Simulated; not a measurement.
# Deformation potentials of NaFeN (P6_3mc) by GW, part 2 of 4

Wanted: gap changes of NaFeN (P6_3mc) under several strains (per length; ions relaxed at each).

A semilocal functional, HSE06 and G0W0, plane waves, PAW. Known limits of the many-body steps: not at the basis limit; mesh may overstate the screening; no spin polarisation; d states lean on the start; coarse k mesh.

So far. Step 3 (Unstrained: PBE): The gap is indirect, with the least direct gap 0.35 eV higher. Step 4 (Unstrained: G0W0): The gap on the mesh goes from 0.34 eV to 0.70 eV, a correction of +0.36 eV. Between the two edge states, bare exchange in place of the xc potential would open the gap by 6.34 eV, and correlation takes back 5.97 eV.

In doubt: one-shot GW on d or f shells is unsure (step 8), so the values of those runs are not to be relied on.

## Step 5: Unstrained: HSE06

The screened hybrid is the usual rung above semilocal functionals: a quarter of exact exchange, cut off beyond a few ångström.

This step: DFT, HSE06, plane waves, PAW; PAW set soft_1.

The input, input.yaml:

```yaml
crystal:
  lattice:
    - [2.9791986867, 0.0, 0.0]
    - [-1.4895993434, 2.5800617456, 0.0]
    - [0.0, 0.0, 9.67759076]
  atoms:
    - { symbol: Na, position: [0.6666666667, 0.3333333333, 0.7624359066] }
    - { symbol: Na, position: [0.3333333333, 0.6666666667, 0.2624359066] }
    - { symbol: Fe, position: [0.0, 0.0, 0.5171828337] }
    - { symbol: Fe, position: [0.0, 0.0, 0.0171828337] }
    - { symbol: "N", position: [0.3333333333, 0.6666666667, 0.5650212597] }
    - { symbol: "N", position: [0.6666666667, 0.3333333333, 0.0650212597] }
kpoints:
  mp_grid: { grid: [6, 6, 2] }
  band_path:
    path:
      - [0.0, 0.0, 0.0]
      - [0.5, 0.0, 0.0]
      - [0.33333333, 0.33333333, 0.0]
      - [0.0, 0.0, 0.5]
      - [0.5, 0.0, 0.5]
      - [0.33333333, 0.33333333, 0.5]
      - [0.1666666667, 0.1666666667, 0.0]
    npoints: 1
hamiltonian:
  xc: hse06
  pseudopotentials: { kind: paw, paw: { folder: soft_1 } }
scf:
  occupations: { method: fixed }
  n_extra_bands: 6
output:
  eigenvalues: true
```

Launch:

```bash
> dft run input.yaml --threads 2 --pin off --max-ram 92160MiB --backend cuda --events-out ev --progress --plain --runs-dir out --devices 1 --max-vram 13GiB
```

Numbers of over 12 decimals in the logs are rounded to 6 here.

What it wrote:

```text
[...]
GPUs: using 1 of 1 available (devices: 1).
[...]
davidson cushion auto → on  (no smearing: the cushion is to keep the highest requested band from converging to the state above it; pin scf.eigensolver.cushion to override)
[...]
GPU FFT provider: cuFFT
GPU libraries: cuBLAS 13.8.2, cuFFT 12.4.0, cuSOLVER 12.3.4
Crystal: 6 atoms, lattice volume = 74.387 Å³
Basis set: ecut = 420 eV, 1401 PW (Γ)
Bands: 36, of which v1, the nominal top of the filled ones, is band 30 counted from 1 (29 counted from 0)
Symmetry: 12 space group operations
[...]
k-points: 14 of 72
[...]
GPU buffer pool allocated for 28800 grid points (all kernels)
[...]
SCF iter   1: F=—  HF=-12703.039701 eV  |F-HF|=—  |Δ(HF+E_count)|=         —  Δρ=8.08e-2  dr2=2.95e0  ethr=1.00e-1  ⟨swp⟩=4.4  Hψ=1411  notcnv=0
[...]
hybrid SCF converged: 2 outer / 15 inner (+9 warm-up), last move |dexx| = 1.58e-5 eV, tail = 5.79e-7 eV
Stability not checked: this state was not tested for a lower state beside it, because the functional holds exact exchange (a hybrid, or Hartree-Fock), whose exchange loop this test does not read (fock_operator; see scf.lower_state_search)
Free energy (F): -12696.457919 eV
Frozen-core exchange: fock
[...]
Internal energy: -12696.457919 eV  (E = F + TS)
E sigma→0 (E₀):  -12696.457919 eV
Fermi energy:    9.311456 eV
[...]
--- Band table (eV; the first three rows and the last of 14) ---
  k-point 0: bands = [... 26 lower, 8.1079, 8.1079, 8.1134, 8.1134, 11.8329, 12.8387, 14.8234, 15.1449, ... 2 higher]
  k-point 1: bands = [... 26 lower, 8.1106, 8.1106, 8.1106, 8.1106, 12.2080, 12.2080, 15.1573, 15.1573, ... 2 higher]
  k-point 2: bands = [... 26 lower, 8.0356, 8.0396, 8.2609, 8.6322, 12.0062, 12.7974, 13.7438, 14.0203, ... 2 higher]
  k-point 13: bands = [... 26 lower, 8.0706, 8.0706, 8.6902, 8.6902, 10.6219, 10.6219, 11.4182, 11.4182, ... 2 higher]
```

Elapsed: 30 s, on 1 × NVIDIA H100 80GB HBM3 (shared by 6 runs) with 2 threads of AMD EPYC 7R13 (Zen 3), shared host; peak memory 1.3 GiB.

This step gave:

```
gap                     : 1.192 eV
valence top at          : k = (0.167, 0.167, 0.000)
conduction bottom at    : M
least direct gap        : 1.506 eV
exact-exchange fraction : 0.25
```

The gap stands +0.86 eV against PBE, and the conduction bottom moves to (0.500, 0.000, 0.000).

## Step 6: Hydrostatic +2.0 %: relaxing the ions

This step: DFT, PBE, plane waves, PAW; PAW set soft_1.

The cell differs from the one that the last finished run ended in (a 2.979 → 3.039 Å, b 2.979 → 3.039 Å, c 9.678 → 9.871 Å).

The input, input.yaml:

```yaml
crystal:
  lattice:
    - [3.0387826604, 0.0, 0.0]
    - [-1.5193913302, 2.6316629805, 0.0]
    - [0.0, 0.0, 9.8711425752]
  atoms:
    - { symbol: Na, position: [0.6666666667, 0.3333333333, 0.7624359066] }
    - { symbol: Na, position: [0.3333333333, 0.6666666667, 0.2624359066] }
    - { symbol: Fe, position: [0.0, 0.0, 0.5171828337] }
    - { symbol: Fe, position: [0.0, 0.0, 0.0171828337] }
    - { symbol: "N", position: [0.3333333333, 0.6666666667, 0.5650212597] }
    - { symbol: "N", position: [0.6666666667, 0.3333333333, 0.0650212597] }
kpoints:
  mp_grid: { grid: [9, 9, 2] }
hamiltonian:
  xc: pbe
  pseudopotentials: { kind: paw, paw: { folder: soft_1 } }
scf:
  occupations: { method: fermi_dirac, width: 0.02 }
relax:
  f_tol: 0.01
```

What it wrote:

```text
GPUs: using 1 of 1 available (devices: 1).
[...]
GPU FFT provider: cuFFT
GPU libraries: cuBLAS 13.8.2, cuFFT 12.4.0, cuSOLVER 12.3.4
Crystal: 6 atoms, lattice volume = 78.940 Å³
Basis set: ecut = 420 eV, 1557 PW (Γ), exchange–correlation on 48×48×144 points (8 copies of the dense FFT grid, shifted against one another)
Bands: 36, of which v1, the nominal top of the filled ones, is band 30 counted from 1 (29 counted from 0)
[...]
--- Relaxed structure (4 steps of the walk, 4 accepted, 0 SCFs on fresh bases) ---
  F+E_penalty+E_count = -12702.29831291 eV   max|allowed force component| = 9.343e-5 eV/Å
  atoms:
    - { symbol: Na, position: [0.666667, 0.333333, 0.761643] }
    - { symbol: Na, position: [0.333333, 0.666667, 0.261643] }
    - { symbol: Fe, position: [0, 0, 0.519416] }
    - { symbol: Fe, position: [0, 0, 0.019416] }
    - { symbol: N, position: [0.333333, 0.666667, 0.563581] }
    - { symbol: N, position: [0.666667, 0.333333, 0.063581] }
[key lines of the parts left out:]
SCF converged after 5 iterations
Free energy (F): -12702.298313 eV
Fermi energy:    9.329703 eV
```

It took 5.4 s on 1 × NVIDIA H100 80GB HBM3 (shared by 6 runs) with 2 threads; peak memory 0.97 GiB; 5.6 s of CPU time.

Relaxation path:

| step | energy less that of the first step (eV) | largest force component (eV/Å) |
| --- | --- | --- |
| 1 | 0.0000 | 0.5099 |
| 2 | -0.0174 | 0.0768 |
| 3 | -0.0180 | 0.0117 |
| 4 | -0.0180 | 0.0001 |

The run keeps the 12 symmetry operations that it works with, so distortions that break them were not tested.

The atoms that moved most (Å):

| atom | dx | dy | dz | length |
| --- | --- | --- | --- | --- |
| Fe3 | 0.000 | 0.000 | 0.022 | 0.022 |
| Fe4 | 0.000 | 0.000 | 0.022 | 0.022 |
| N6 | 0.000 | 0.000 | -0.014 | 0.014 |
| N5 | 0.000 | 0.000 | -0.014 | 0.014 |
| Na2 | 0.000 | 0.000 | -0.008 | 0.008 |
| Na1 | 0.000 | 0.000 | -0.008 | 0.008 |

The relaxed structure:

```xyz
6
Lattice="3.0388 0.0000 0.0000 -1.5194 2.6317 0.0000 0.0000 0.0000 9.8711" Properties=species:S:1:pos:R:3 pbc="T T T"
Na    1.5194    0.8772    7.5183
Na    0.0000    1.7544    2.5827
Fe    0.0000    0.0000    5.1272
Fe    0.0000    0.0000    0.1917
N     0.0000    1.7544    5.5632
N     1.5194    0.8772    0.6276
```

## Step 7: Hydrostatic +2.0 %: PBE

The input, input.yaml:

```yaml
crystal:
  lattice:
    - [3.0387826604, 0.0, 0.0]
    - [-1.5193913302, 2.6316629805, 0.0]
    - [0.0, 0.0, 9.8711425752]
  atoms:
    - { symbol: Na, position: [0.6666666667, 0.3333333333, 0.7616428798] }
    - { symbol: Na, position: [0.3333333333, 0.6666666667, 0.2616428798] }
    - { symbol: Fe, position: [0.0, 0.0, 0.5194163868] }
    - { symbol: Fe, position: [0.0, 0.0, 0.0194163868] }
    - { symbol: "N", position: [0.3333333333, 0.6666666667, 0.5635807333] }
    - { symbol: "N", position: [0.6666666667, 0.3333333333, 0.0635807333] }
kpoints:
  mp_grid: { grid: [12, 12, 4] }
  band_path:
    path:
      - [0.0, 0.0, 0.0]
      - [0.5, 0.0, 0.0]
      - [0.33333333, 0.33333333, 0.0]
      - [0.0, 0.0, 0.5]
      - [0.5, 0.0, 0.5]
      - [0.33333333, 0.33333333, 0.5]
      - [0.1666666667, 0.1666666667, 0.0]
    npoints: 1
hamiltonian:
  xc: pbe
  pseudopotentials: { kind: paw, paw: { folder: soft_1 } }
scf:
  occupations: { method: fermi_dirac, width: 0.02 }
  n_extra_bands: 6
output:
  eigenvalues: true
  forces: true
  stress: true
```

What it wrote:

```text
[...]
GPUs: using 1 of 1 available (devices: 1).
[...]
GPU FFT provider: cuFFT
GPU libraries: cuBLAS 13.8.2, cuFFT 12.4.0, cuSOLVER 12.3.4
Crystal: 6 atoms, lattice volume = 78.940 Å³
Basis set: ecut = 420 eV, 1557 PW (Γ), exchange–correlation on 48×48×144 points (8 copies of the dense FFT grid, shifted against one another)
[...]
k-point 0: bands = [... 26 lower, 8.5762, 8.5762, 8.5806, 8.5806, 10.8474, 11.4240, 13.0809, 13.0809, ... 2 higher]
  k-point 1: bands = [... 26 lower, 8.5768, 8.5768, 8.5800, 8.5800, 10.8989, 11.2838, 13.0831, 13.0831, ... 2 higher]
  k-point 2: bands = [... 26 lower, 8.5784, 8.5784, 8.5784, 8.5784, 11.0538, 11.0538, 13.0886, 13.0886, ... 2 higher]
  k-point 56: bands = [... 26 lower, 8.3638, 8.3638, 8.7287, 8.7287, 9.4921, 9.4921, 10.4093, 10.4093, ... 2 higher]
[key lines of the parts left out:]
SCF converged after 9 iterations
Free energy (F): -12702.297319 eV
Fermi energy:    9.338229 eV
P = ⅓ Tr σ = -3.1431 GPa (-31.431 kbar)
```

Elapsed: 6.6 s, on 1 × NVIDIA H100 80GB HBM3 (shared by 6 runs) with 2 threads; peak memory 0.94 GiB.

This step gave:

```yaml
pressure: -3.143 GPa
gap: 0.2927 eV
valence_top_at: k = (0.167, 0.167, 0.000)
conduction_bottom_at: H
least_direct_gap: 0.7624 eV
```

The gap is indirect, with the least direct gap 0.47 eV higher.

## Step 8: Hydrostatic +2.0 %: G0W0

This step: G0W0 on PBE, plane waves, PAW; PAW set soft_1.

input.yaml, the sections that differ from step 7:

```yaml
kpoints:
  mp_grid: { grid: [6, 6, 2] }
scf:
  occupations: { method: fixed }
gw:
  n_empty_bands: 279
  ecut_chi: 140
  qp_bands: [v2, c2]
  qp_kpoints: band_edges
  screening: { model: contour_deformation }
# crystal, hamiltonian: as in step 7
# output: removed
```

What it wrote:

```text
GPUs: using 1 of 1 available (devices: 1).
[...]
GPU FFT provider: cuFFT
GPU libraries: cuBLAS 13.8.2, cuFFT 12.4.0, cuSOLVER 12.3.4
Crystal: 6 atoms, lattice volume = 78.940 Å³
Basis set: ecut = 420 eV, 1557 PW (Γ)
Bands: 36, of which v1, the nominal top of the filled ones, is band 30 counted from 1 (29 counted from 0)
Symmetry: 12 space group operations
[...]
k-points: 14 of 72
[...]
12    32      9.4874   -25.0089    -3.9613   -29.8095  0.6115    10.3327    10.3267  root
    13    29      8.7264   -30.0554     3.7344   -26.8664  0.5988     9.2587     9.2718  root ?
    13    30      8.7264   -30.0554     3.7344   -26.8664  0.5988     9.2587     9.2718  root ?
    13    31      9.4873   -25.0256    -3.9542   -29.8193  0.6115    10.3329    10.3268  root
    13    32      9.4873   -25.0256    -3.9542   -29.8193  0.6115    10.3329    10.3268  root
[key lines of the parts left out:]
SCF converged after 11 iterations
Free energy (F): -12702.303051 eV
Fermi energy:    9.196666 eV
```

It took 29 s on 1 × NVIDIA H100 80GB HBM3 (shared by 6 runs) with 2 threads; peak memory 1.4 GiB.

This step gave:

```
bands summed                                 : 309
RPA ε∞ on this mesh (eigenvalues)            : 6.324, 33.22, 33.22
plane waves in the screening matrix          : 265
G0W0 gap on the mesh                         : 0.6434 eV
k of the valence top                         : 0.1667, 0.1667, 0
k of the conduction bottom                   : 0.3333, 0.3333, 0
starting gap on the mesh                     : 0.2906 eV
least direct G0W0 gap on the computed points : 1.053 eV
```

The gap on the mesh goes from 0.29 eV to 0.64 eV, a correction of +0.35 eV. Between the two edge states, bare exchange in place of the xc potential would open the gap by 6.58 eV, and correlation takes back 6.23 eV.

## Step 9: Hydrostatic +2.0 %: HSE06

This step: DFT, HSE06, plane waves, PAW; PAW set soft_1.

Edit input.yaml of step 8 so:

```diff
@@ -14,4 +14,14 @@
   mp_grid: { grid: [6, 6, 2] }
+  band_path:
+    path:
+      - [0.0, 0.0, 0.0]
+      - [0.5, 0.0, 0.0]
+      - [0.33333333, 0.33333333, 0.0]
+      - [0.0, 0.0, 0.5]
+      - [0.5, 0.0, 0.5]
+      - [0.33333333, 0.33333333, 0.5]
+      - [0.1666666667, 0.1666666667, 0.0]
+    npoints: 1
 hamiltonian:
-  xc: pbe
+  xc: hse06
   pseudopotentials: { kind: paw, paw: { folder: soft_1 } }
@@ -19,7 +29,4 @@
   occupations: { method: fixed }
-gw:
-  n_empty_bands: 279
-  ecut_chi: 140
-  qp_bands: [v2, c2]
-  qp_kpoints: band_edges
-  screening: { model: contour_deformation }
+  n_extra_bands: 6
+output:
+  eigenvalues: true
```

What it wrote:

```text
[...]
GPUs: using 1 of 1 available (devices: 1).
[...]
GPU FFT provider: cuFFT
GPU libraries: cuBLAS 13.8.2, cuFFT 12.4.0, cuSOLVER 12.3.4
Crystal: 6 atoms, lattice volume = 78.940 Å³
Basis set: ecut = 420 eV, 1557 PW (Γ)
Bands: 36, of which v1, the nominal top of the filled ones, is band 30 counted from 1 (29 counted from 0)
Symmetry: 12 space group operations
[...]
k-points: 14 of 72
[...]
Fermi energy:    8.583088 eV
[...]
--- Band table (eV; the first three rows and the last of 14) ---
  k-point 0: bands = [... 26 lower, 7.3920, 7.3920, 7.3972, 7.3972, 10.9025, 11.7566, 13.7960, 14.1712, ... 2 higher]
  k-point 1: bands = [... 26 lower, 7.3947, 7.3947, 7.3947, 7.3947, 11.2235, 11.2235, 14.1816, 14.1816, ... 2 higher]
  k-point 2: bands = [... 26 lower, 7.3205, 7.3247, 7.5509, 7.9054, 11.0948, 11.8072, 12.8169, 13.0131, ... 2 higher]
  k-point 13: bands = [... 26 lower, 7.4032, 7.4032, 7.8864, 7.8864, 9.9521, 9.9521, 10.4739, 10.4739, ... 2 higher]
[key lines of the parts left out:]
Free energy (F): -12696.327254 eV
```

Wall time 35 s (1 × NVIDIA H100 80GB HBM3 (shared by 6 runs) with 2 threads); peak memory 1.3 GiB; 44 s of CPU time.

This step gave:

```
gap                  : 1.066 eV
valence top at       : k = (0.167, 0.167, 0.000)
conduction bottom at : M
least direct gap     : 1.282 eV
```

The gap stands +0.77 eV against PBE, and the conduction bottom moves to (0.500, 0.000, 0.000).

## Step 10: Hydrostatic -1.0 %: relaxing the ions

This step: DFT, PBE, plane waves, PAW; PAW set soft_1.

The cell differs from the one that the last finished run ended in (a 3.039 → 2.949 Å, b 3.039 → 2.949 Å, c 9.871 → 9.581 Å).

The input, input.yaml:

```yaml
crystal:
  lattice:
    - [2.9494066998, 0.0, 0.0]
    - [-1.4747033499, 2.5542611281, 0.0]
    - [0.0, 0.0, 9.5808148524]
  atoms:
    - { symbol: Na, position: [0.6666666667, 0.3333333333, 0.7624359066] }
    - { symbol: Na, position: [0.3333333333, 0.6666666667, 0.2624359066] }
    - { symbol: Fe, position: [0.0, 0.0, 0.5171828337] }
    - { symbol: Fe, position: [0.0, 0.0, 0.0171828337] }
    - { symbol: "N", position: [0.3333333333, 0.6666666667, 0.5650212597] }
    - { symbol: "N", position: [0.6666666667, 0.3333333333, 0.0650212597] }
kpoints:
  mp_grid: { grid: [9, 9, 2] }
hamiltonian:
  xc: pbe
  pseudopotentials: { kind: paw, paw: { folder: soft_1 } }
scf:
  occupations: { method: fermi_dirac, width: 0.02 }
relax:
  f_tol: 0.01
output:
  write_density: true
  write_potential: true
  elf: true
  volumetric_format: npy
```

What it wrote:

```text
GPUs: using 1 of 1 available (devices: 1).
[...]
GPU FFT provider: cuFFT
GPU libraries: cuBLAS 13.8.2, cuFFT 12.4.0, cuSOLVER 12.3.4
Crystal: 6 atoms, lattice volume = 72.178 Å³
Basis set: ecut = 420 eV, 1389 PW (Γ), exchange–correlation on 40×40×144 points (8 copies of the dense FFT grid, shifted against one another)
Bands: 36, of which v1, the nominal top of the filled ones, is band 30 counted from 1 (29 counted from 0)
[...]
--- Relaxed structure (4 steps of the walk, 4 accepted, 0 SCFs on fresh bases) ---
  F+E_penalty+E_count = -12702.23177119 eV   max|allowed force component| = 7.076e-3 eV/Å
  atoms:
    - { symbol: Na, position: [0.666667, 0.333333, 0.762883] }
    - { symbol: Na, position: [0.333333, 0.666667, 0.262883] }
    - { symbol: Fe, position: [0, 0, 0.516071] }
    - { symbol: Fe, position: [0, 0, 0.016071] }
    - { symbol: N, position: [0.333333, 0.666667, 0.565686] }
    - { symbol: N, position: [0.666667, 0.333333, 0.065686] }
[key lines of the parts left out:]
SCF converged after 6 iterations
Free energy (F): -12702.231771 eV
Fermi energy:    10.467458 eV
```

The job ended after 8.4 s (1 × NVIDIA H100 80GB HBM3 (shared by 6 runs) with 2 threads; peak memory 0.98 GiB; 6.9 s of CPU time).

Relaxation path:

| step | energy less that of the first step (eV) | largest force component (eV/Å) |
| --- | --- | --- |
| 1 | 0.0000 | 0.2836 |
| 2 | -0.0044 | 0.0736 |
| 3 | -0.0048 | 0.0071 |
| 4 | -0.0048 | 0.0071 |

The run keeps the 12 symmetry operations that it works with, so distortions that break them were not tested.

The atoms that moved most (Å):

| atom | dx | dy | dz | length |
| --- | --- | --- | --- | --- |
| Fe4 | 0.000 | 0.000 | -0.011 | 0.011 |
| Fe3 | 0.000 | 0.000 | -0.011 | 0.011 |
| N5 | 0.000 | 0.000 | 0.006 | 0.006 |
| N6 | 0.000 | 0.000 | 0.006 | 0.006 |

## Step 11: Hydrostatic -1.0 %: PBE

The input, input.yaml:

```yaml
crystal:
  lattice:
    - [2.9494066998, 0.0, 0.0]
    - [-1.4747033499, 2.5542611281, 0.0]
    - [0.0, 0.0, 9.5808148524]
  atoms:
    - { symbol: Na, position: [0.6666666667, 0.3333333333, 0.7628827761] }
    - { symbol: Na, position: [0.3333333333, 0.6666666667, 0.2628827761] }
    - { symbol: Fe, position: [0.0, 0.0, 0.5160714301] }
    - { symbol: Fe, position: [0.0, 0.0, 0.0160714301] }
    - { symbol: "N", position: [0.3333333333, 0.6666666667, 0.5656857939] }
    - { symbol: "N", position: [0.6666666667, 0.3333333333, 0.0656857939] }
kpoints:
  mp_grid: { grid: [12, 12, 4] }
  band_path:
    path:
      - [0.0, 0.0, 0.0]
      - [0.5, 0.0, 0.0]
      - [0.33333333, 0.33333333, 0.0]
      - [0.0, 0.0, 0.5]
      - [0.5, 0.0, 0.5]
      - [0.33333333, 0.33333333, 0.5]
      - [0.1666666667, 0.1666666667, 0.0]
    npoints: 1
hamiltonian:
  xc: pbe
  pseudopotentials: { kind: paw, paw: { folder: soft_1 } }
scf:
  occupations: { method: fermi_dirac, width: 0.02 }
  n_extra_bands: 6
output:
  eigenvalues: true
  forces: true
  stress: true
  write_density: true
  write_potential: true
  elf: true
  volumetric_format: npy
```

What it wrote:

```text
[...]
GPUs: using 1 of 1 available (devices: 1).
[...]
GPU FFT provider: cuFFT
GPU libraries: cuBLAS 13.8.2, cuFFT 12.4.0, cuSOLVER 12.3.4
Crystal: 6 atoms, lattice volume = 72.178 Å³
Basis set: ecut = 420 eV, 1389 PW (Γ), exchange–correlation on 40×40×144 points (8 copies of the dense FFT grid, shifted against one another)
[...]
k-point 0: bands = [... 26 lower, 9.6769, 9.6769, 9.6815, 9.6815, 12.2317, 13.0401, 14.5775, 14.5775, ... 2 higher]
  k-point 1: bands = [... 26 lower, 9.6775, 9.6775, 9.6808, 9.6808, 12.3040, 12.8392, 14.5806, 14.5806, ... 2 higher]
  k-point 2: bands = [... 26 lower, 9.6792, 9.6792, 9.6792, 9.6792, 12.5195, 12.5195, 14.5878, 14.5878, ... 2 higher]
  k-point 56: bands = [... 26 lower, 9.4169, 9.4169, 10.0317, 10.0317, 10.6597, 10.6597, 11.7321, 11.7321, ... 2 higher]
[key lines of the parts left out:]
SCF converged after 9 iterations
Free energy (F): -12702.231586 eV
Fermi energy:    10.478993 eV
P = ⅓ Tr σ = 7.0456 GPa (70.456 kbar)
```

Run time: 5.6 s. Hardware: 1 × NVIDIA H100 80GB HBM3 (shared by 6 runs) with 2 threads; peak memory 0.97 GiB; 6.3 s of CPU time.

Numbers from this step:

| Quantity | Value |
| --- | --- |
| pressure | 7.046 GPa |
| gap | 0.3456 eV |
| valence top at | k = (0.167, 0.167, 0.000) |
| conduction bottom at | H |
| least direct gap | 0.6280 eV |

The gap is indirect, with the least direct gap 0.28 eV higher. The pressure of 7 GPa says that this functional would expand the cell; it is kept.

[end of part 2 of 4]

[Paths, hosts, dates, memory and timing lines, banners, echoed tables and standing remarks are left out of the program output.]

[Logs are printed without paths, hosts, clocks, repeated set-up lines and the standing remarks that a program may print on its own settings, such as how far it seeks lower states.]

[Runs of the session that timed out or met a known fault of the program may be left out.]

[Cells called generated may have been cut or substituted from an entry of the Crystallography Open Database or the Materials Project.]

[Hosts, paths, dates, database ids (printed as entryN), source tags and the programs' standing remarks are cut or masked in the printed files.]
